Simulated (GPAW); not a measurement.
# PbS (Galena): what the settings do to the optical spectrum, part 2 of 2

Settings are changed, step by step, from a base run on PbS (Galena). The cell comes from an older database entry, whose edges can differ from later determinations, mostly by under a per cent.

GPAW 26.7.0; DFT, PBE, plane-wave PAW (GPAW data sets), scalar-relativistic, RPA, optical limit.

So far, electronic dielectric constant ε∞, mean over x, y and z (by symmetry where fewer were run): step 2 (spectrum) 16.3.

The database entry behind the starting cell differs from later determinations by our own check (about 0.1 % short), so it need not match the best structure at ambient conditions.

**6. Scissors of 2 eV**

The input, df.py:

```python
from gpaw.response.df import DielectricFunction

df = DielectricFunction('full.gpw', frequencies={'type': 'nonlinear', 'domega0': 0.03, 'omega2': 8},
                        ecut=50,
                        eta=0.15,
                        nbands=36,
                        eshift=2.0,
                        txt='df.txt')
for direction in ['x']:
    df.get_dielectric_function(xc='RPA', direction=direction, filename=f'df_{direction}.csv')
```

The run is started by

```
$ OMP_NUM_THREADS=1 python df.py
```

Log:

```text
Using integrator: PointIntegrator
NonLinearFrequencyDescriptor(from 0.000 to 49.845 eV, 465 points)
Nonperiodic BCs:  [False False False]
Using integrator: PointIntegrator
NonLinearFrequencyDescriptor(from 0.000 to 49.845 eV, 465 points)
Nonperiodic BCs:  [False False False]

Calculating chi0 body with:
    Ground state adapter containing:
    Number of spins: 1
    Number of kpoints: 1000
    Number of irreducible kpoints: 47
    Number of completely occupied states: 10
    Number of partially occupied states: 10

    Linear response parametrization:
    q_c: [0.0, 0.0, 0.0]
[...]
Calculating chi0 optical extensions with:
    Ground state adapter containing:
    Number of spins: 1
    Number of kpoints: 1000
    Number of irreducible kpoints: 47
    Number of completely occupied states: 10
    Number of partially occupied states: 10

    Linear response parametrization:
    Number of frequency points: 465
    Planewave cutoff: 50.0
    Number of bands: 36
    Number of planewaves: 51
    Broadening (eta): 0.15
Integrating chi0 head and wings.

Symmetries of q_c:
    Direct symmetries (Uq -> q): 48
    Indirect symmetries (TUq -> q): 0
In total 48 allowed symmetries.

47 groups of equivalent kpoints. 95.3% reduction.

Integral kind: spectral function wings
```

It took 12 s on 1 thread of Arm Neoverse V1, shared host; peak memory 0.28 GiB.

Read-outs, printed or worked out from the files:

| Quantity | Value |
| --- | --- |
| electronic dielectric constant ε∞, mean over x, y and z (by symmetry where fewer were run) | 10.57 |
| main peak of Im epsilon, first axis | 4.760 eV |

The Im ε has structure finer than the step of the table below, so its rows give means over 0.25 eV, whole bins alone (the curve runs from 0 to 14.0 eV). Peaks (eV: height): base run 0.716: 6.37, 3.179: 32.0, 4.290: 20.3; scissors of 2 eV 2.318: 6.54, 4.746: 32.3, 5.867: 20.3.

The runs together. The Im ε by photon energy; means over each step:

```
photon energy (eV)  base run  scissors of 2 eV
              0.25     0.589            0.0381
              0.50      2.49            0.0790
              0.75      5.27             0.126
              1.00      2.08             0.186
              1.25      1.64             0.268
              1.50      3.51             0.403
              1.75      5.46             0.688
              2.00      6.16              1.65
              2.25      8.90              5.18
              2.50      12.7              3.37
              2.75      16.1              1.72
              3.00      26.7              2.49
              3.25      29.7              5.49
              3.50      21.7              5.32
              3.75      14.7              8.13
              4.00      15.5              11.0
              4.25      19.1              14.7
              4.50      13.7              22.1
              4.75      7.61              30.9
              5.00      5.75              25.5
              5.25      4.89              16.5
              5.50      5.17              15.1
              5.75      4.56              17.7
              6.00      4.03              17.6
              6.25      3.67              9.19
              6.50      2.93              6.41
              6.75      2.62              5.23
              7.00      2.49              5.05
              7.25      2.48              5.04
              7.50      2.63              4.16
              7.75      2.65              3.99
              8.00      2.26              3.22
              8.25      1.98              2.76
              8.50      1.86              2.55
              8.75      2.31              2.54
              9.00      2.50              2.58
              9.25      2.20              2.77
              9.50      2.08              2.45
              9.75      1.95              2.12
             10.00      1.92              1.90
             10.25      1.82              2.13
             10.50      1.55              2.53
             10.75      1.51              2.37
             11.00      1.64              2.14
             11.25      1.34              2.05
             11.50      1.38              1.94
             11.75      1.44              1.95
             12.00      1.15              1.68
             12.25      1.15              1.52
             12.50      1.33              1.65
             12.75      1.34              1.52
             13.00      1.30              1.33
             13.25      1.38              1.51
             13.50      1.30              1.29
             13.75     0.926              1.14
```

ε∞ goes from 16.3 to 10.6 and the main peak goes from 3.16 to 4.76 eV, at about the same cost.

**7. Cost and result**

Times are for 1 thread of Arm Neoverse V1, shared host. The runs compared:

```
no.                 run  electronic dielectric constant ε∞, mean over x, y and z (by symmetry where fewer were run)  main peak of Im epsilon, first axis (eV)  time  memory (GiB)
  1            scissors                                                                                       16.26                                     3.162  12 s          0.28
  2  scissors of 0.8 eV                                                                                       14.06                                     3.560  12 s          0.28
  3  scissors of 1.2 eV                                                                                       12.57                                     3.962  12 s          0.28
  4  scissors of 1.6 eV                                                                                       11.45                                     4.363  12 s          0.28
  5    scissors of 2 eV                                                                                       10.57                                     4.760  12 s          0.28
```

**8. Outcome**

```yaml
electronic_dielectric_constant_eps_infinity_mean_over_x_y_and_z_by_symmetry_where_fewer_were_run_rpa: 16.3
main_peak_of_im_epsilon_first_axis: 3.16 eV
```

What this shows: ε∞ moves most in “scissors of 2 eV” (-35 %), “scissors of 1.6 eV” (-30 %) and “scissors of 1.2 eV” (-23 %). Local fields change the static value along x from 17.46 to 16.26 (-7 %). Across the runs of step 7 the electronic dielectric constant ε∞, mean over x, y and z (by symmetry where fewer were run) runs from 10.6 (scissors of 2 eV) to 16.3 (scissors). Excitons and phonon-assisted transitions are missing. Spin-orbit coupling is left out although heavy atoms are present. The sum runs over mesh points, so small or evenly spaced maxima can still be ripples of the mesh.

[Machine, clock and banner lines and Python warnings are left out of the logs.]

[Logs are printed without paths, hosts, clocks, repeated set-up lines and the standing remarks that a program may print on its own settings, such as how far it seeks lower states.]

[Hosts, paths, dates, database ids (printed as entryN), source tags and the programs' standing remarks are cut or masked in the printed files.]
